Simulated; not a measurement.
# Second-order optical response of InP

Aim: the second-order susceptibility of InP, which has no centre of inversion. The cell comes from an older database entry, whose edges can differ from later determinations, mostly by under a per cent.

Calculated with an electronic-structure code; DFT, PBE, plane-wave PAW, default files, scalar-relativistic, independent-particle optical response without local fields.

Most raw output is cut from this account.

The database entry behind the starting cell differs from later determinations by our own check (0.1 to 0.3 % short, probably kX units), so it need not match the best structure at ambient conditions.

## Step 1: Starting point

Symmetry: F-43m, No. 216, cubic system. The conventional cell has a = 5.861 Å, b = 5.861 Å, c = 5.861 Å, α = 90.00°, β = 90.00°, γ = 90.00°. Nearest to In lie 4 P at 2.54 Å. Nearest to P lie 4 In at 2.54 Å. Farther neighbours are not listed.

## Step 2: Ground state and bands

First the ground state: is it a metal or has it a gap?

This step: DFT, PBE, plane-wave PAW, default files, scalar-relativistic, ground state.

input.yaml reads:

```yaml
crystal:
  lattice:
    - [0.0, 2.9305, 2.9305]
    - [2.9305, 0.0, 2.9305]
    - [2.9305, 2.9305, 0.0]
  atoms:
    - { symbol: In, position: [0.0, 0.0, 0.0] }
    - { symbol: P, position: [0.75, 0.75, 0.75] }
kpoints:
  mp_grid: { grid: [7, 7, 7] }
  band_path:
    path:
      - [[0.0, 0.0, 0.0], [0.5, 0.0, 0.5], [0.5, 0.25, 0.75], [0.375, 0.375, 0.75], [0.0, 0.0, 0.0], [0.5, 0.5, 0.5], [0.625, 0.25, 0.625], [0.5, 0.25, 0.75], [0.5, 0.5, 0.5], [0.375, 0.375, 0.75]]
      - [[0.625, 0.25, 0.625], [0.5, 0.0, 0.5]]
    npoints: 7
scf:
  occupations: { method: fermi_dirac, width: 0.05 }
  n_extra_bands: 6
hamiltonian:
  xc: pbe
  pseudopotentials: { kind: paw }
output:
  forces: true
  stress: true
  populations: true
  write_bands: true
  write_density: true
  write_potential: true
  elf: true
  volumetric_format: npy
```

The run is started by

```sh
dft run input.yaml --threads 4 --pin off --max-ram 8192MiB --backend cpu --events-out ev --progress --plain --runs-dir out
```

Elapsed: 1.6 s, on 4 threads of Arm Neoverse V2, shared host; peak memory 0.32 GiB; 4.4 s of CPU time.

Read-outs, printed or worked out from the files:

| Item | Value |
| --- | --- |
| free energy | -6353.9781 eV |
| Fermi energy | 7.384 eV |
| gap by band count | 0.7148 eV |
| electrons | 18 |
| symmetry operations | 24 |
| pressure | 3.333 GPa |
| volume | 50.33 Å³ |
| gap on the path | 0.7148 eV |
| least direct gap on the path | 0.7148 eV |

There is a gap, 0.71 eV on the path. The cell is left with a pressure of 3.3 GPa, as it stands unrelaxed at this level.

## Step 3: Spectrum

The spectrum is a sum over vertical transitions between filled and empty bands at the fixed density, so many empty bands are needed.

This step: DFT, PBE, plane-wave PAW, default files, scalar-relativistic, independent-particle optical response without local fields.

input.yaml, the sections that differ from step 2:

```yaml
kpoints:
  mp_grid: { grid: [7, 7, 7] }
scf:
  occupations: { method: fixed }
output:
  optics:
    e_range: [0, 20]
    de: 0.05
    sigma: 0.1
    nscf_kmesh: { grid: [10, 10, 10] }
    bands: { spectra_wanted_up_to: 20 }
# crystal, hamiltonian: as in step 2
```

The job ended after 6.8 s (4 threads; peak memory 0.61 GiB).

This step gave:

```
electronic dielectric constant ε∞, mean over x, y and z (by symmetry where fewer were run)                                                          : 11.39
absorption onset, first axis (α over 10⁴ cm⁻¹, or the direct gap if that lies higher)                                                               : 0.8193 eV
main peak of Im epsilon, first axis                                                                                                                 : 4.297 eV
centre of weight of the strongest loss peak in the window                                                                                           : 14.12 eV
photocurrent from vertical transitions in a film 500 nm thick on a perfect mirror (two passes), AM1.5G, no front reflection, all carriers collected : 54.08 mA/cm²
least direct gap on the mesh                                                                                                                        : 0.7148 eV
bands summed                                                                                                                                        : 35
spectra valid up to                                                                                                                                 : 30.58 eV
program's estimate of the k-sum error in Im epsilon                                                                                                 : 0.23 %
electrons in the f-sum                                                                                                                              : 12.80
```

The Im ε, any direction has structure finer than the step of the table below, so its rows give means over 0.5 eV, whole bins alone (the curve runs from 0 to 20 eV). Peaks (eV: height): 2.55: 12.6, 4.30: 32.4, 5.60: 12.7.

The Im ε, any direction by photon energy; means over each step:

photon energy (eV), Im ε, any direction and a bar:
```
      0.5        0.1 
      1.0        1.3 ##
      1.5        2.0 ###
      2.0        3.3 #####
      2.5       10.1 ##############
      3.0       10.0 ##############
      3.5        8.6 ############
      4.0       17.9 #########################
      4.5       21.3 ##############################
      5.0       11.0 ################
      5.5       10.5 ###############
      6.0        8.2 ###########
      6.5        5.3 #######
      7.0        3.8 #####
      7.5        3.0 ####
      8.0        2.4 ###
      8.5        2.1 ###
      9.0        1.4 ##
      9.5        1.4 ##
     10.0        1.1 ##
     10.5        0.8 #
     11.0        0.6 #
     11.5        0.6 #
     12.0        0.5 #
     12.5        0.5 #
     13.0        0.4 
     13.5        0.3 
     14.0        0.2 
     14.5        0.2 
     15.0        0.2 
     15.5        0.2 
     16.0        0.2 
     16.5        0.3 
     17.0        0.3 
     17.5        0.3 
     18.0        0.2 
     18.5        0.4 
     19.0        0.4 
     19.5        0.4
```

## Step 4: Second-order susceptibility

Perturbation theory gives the static χ(2) as a third derivative of the energy, with local fields and without empty bands; it vanishes with a centre of inversion.

This step: DFT, PBE, plane-wave PAW, default files, scalar-relativistic, static second-order response by perturbation theory.

input.yaml, the sections that differ from step 3:

```yaml
dielectric:
  raman: true
# crystal, kpoints, scf, hamiltonian: as in step 3
# output: removed
```

The job ended after 73 s (4 threads; peak memory 0.89 GiB; 4.7 min of CPU time).

Read-outs, printed or worked out from the files:

- largest chi(2) component at low energy: 214.3 pm/V

Static second-order susceptibility; symmetry ties some of these components together. Chi2, by row:

```
component  χ(2) (pm/V)  d (pm/V)
      xyz       -214.3    -107.1
```

## Step 5: Summary of results

```json
{"gap on the path": "0.715 eV", "least direct gap on the path": "0.715 eV", "electronic dielectric constant ε∞, mean over x, y and z (by symmetry where fewer were run) (independent particles)": "11.4", "absorption onset, first axis (α over 10⁴ cm⁻¹, or the direct gap if that lies higher)": "0.819 eV", "main peak of Im epsilon, first axis": "4.30 eV", "centre of weight of the strongest loss peak in the window, first axis": "14.1 eV", "photocurrent from vertical transitions in a film 500 nm thick on a perfect mirror (two passes), AM1.5G, no front reflection, all carriers collected": "54.1 mA/cm²", "largest chi(2) component at low energy (second-order susceptibility)": "214 pm/V"}
```

What this shows: The largest component at low energy is 214 pm/V. In the base spectrum excitons and phonon-assisted transitions are missing, and so are local fields; PBE gaps are as a rule too small, which pulls the onset down and ε∞ up. In the base run ε includes the program's bounded estimate of what the bands above those summed add. Spin-orbit coupling is left out although heavy atoms are present.

[Logs are printed without paths, hosts, clocks, repeated set-up lines and the standing remarks that a program may print on its own settings, such as how far it seeks lower states.]

[Hosts, paths, dates, database ids (printed as entryN), source tags and the programs' standing remarks are cut or masked in the printed files.]
